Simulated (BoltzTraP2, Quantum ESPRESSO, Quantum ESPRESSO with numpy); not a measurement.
# GaN: Seebeck coefficient, 600 K against p-type doping, fitted and tested on a withheld row

System: GaN, 1 Ga and 1 N in the cell, space group F-43m. Cell as run: a = 3.187, b = 3.187, c = 3.187 Å, angles 60.0, 60.0, 60.0°, 2 atoms. From the study “Carriers in GaN”.

Method: DFT PBEsol, scalar-relativistic, plane waves, PseudoDojo norm-conserving pseudopotentials (Quantum ESPRESSO 7.5). Settings shared by all rows: cutoff 84 Ry. The valence top is 3-fold degenerate, so holes have several branches whose masses depend on direction. Spin–orbit coupling, left out here, would split a branch off, which lowers the hole density of states and the p-type Seebeck coefficient. Semilocal functionals usually give gaps that are too small, and light masses that are too light along with them. Spin–orbit coupling is left out, which can shift and split bands of the heavier elements.

Boltzmann transport in rigid bands with a constant relaxation time, without phonon drag. Mean of the diagonal.

The table, with one value held back:

| p-type doping (cm⁻³) | Seebeck coefficient, 600 K (μV/K) |
| --- | --- |
| 1.000e17 | 918.8 |
| 1.000e18 | 720.4 |
| 3.000e18 | 625.7 |
| 1.000e19 | 522.1 |
| 3.000e19 | 427.8 |
| 1.000e20 | ? |
| 3.000e20 | 234.3 |
| 1.000e21 | 143.5 |

Choose a law, fit it, and give the withheld Seebeck coefficient, 600 K (p-type doping = 1.000e20 cm⁻³).

**Law.** For a non-degenerate semiconductor the Seebeck coefficient moves by (k/e) ln 10 = 198 μV/K for each decade of carriers, a straight line in log10 n. Only rows with |S| over 200 μV/K (a picked bound, near the onset of degeneracy) and past any maximum of |S| are used. In symbols, S = c0 + c1 log10 n, with Seebeck coefficient, 600 K in μV/K.

**Fit.** Least squares on 6 rows: the means are 18.7385 for log10 n and 574.85 for the value; the sums about the means are Sxx = 7.27229 and Sxy = -1433.18. So c1 = Sxy/Sxx = -197.074 and c0 = 574.85 − c1 × 18.7385 = 4267.72.

| p-type doping (cm⁻³) | log10 n | computed | fit | computed − fit |
| --- | --- | --- | --- | --- |
| 1.000e17 | 17 | 918.8 | 917.46 | 1.34 |
| 1.000e18 | 18 | 720.4 | 720.39 | 0.01 |
| 3.000e18 | 18.477 | 625.7 | 626.38 | -0.68 |
| 1.000e19 | 19 | 522.1 | 523.31 | -1.21 |
| 3.000e19 | 19.477 | 427.8 | 429.31 | -1.51 |
| 3.000e20 | 20.477 | 234.3 | 232.24 | 2.06 |

The slope is -197 μV/K a decade, 99 % of the non-degenerate 198.

**Prediction.** At p-type doping = 1.000e20 cm⁻³, log10 n = 20, so the law predicts 326.24 μV/K. The computed value is 325.3 μV/K, 0.94 below the prediction (0.3 % of it). The row lies between fitted rows, so this is an interpolation. The miss is smaller than the rms residual of the fit, 1.31.

Wall times in the study that this comes from, which may hold more runs than are used here (Quantum ESPRESSO's pw.x, PBEsol, GaN, 2 atoms, cutoff 84 Ry), all on 8 MPI ranks of AMD EPYC 7R43 (Zen 3), shared host:

| run | k-mesh | dense mesh | wall time |
| --- | --- | --- | --- |
| SCF | 8×8×8 | – | 6.8 s |
| SCF | 10×10×10 | – | 9 s |
| states at fixed density | 24×24×24 | 24×24×24 | 24 s |
| bands at fixed density | – | – | 6.7 s |

Each time is that of one step. Some steps read the files of earlier runs, which need not all be listed here.

[Hosts, paths, dates, database ids (printed as entryN), source tags and the programs' standing remarks are cut or masked in the printed files.]
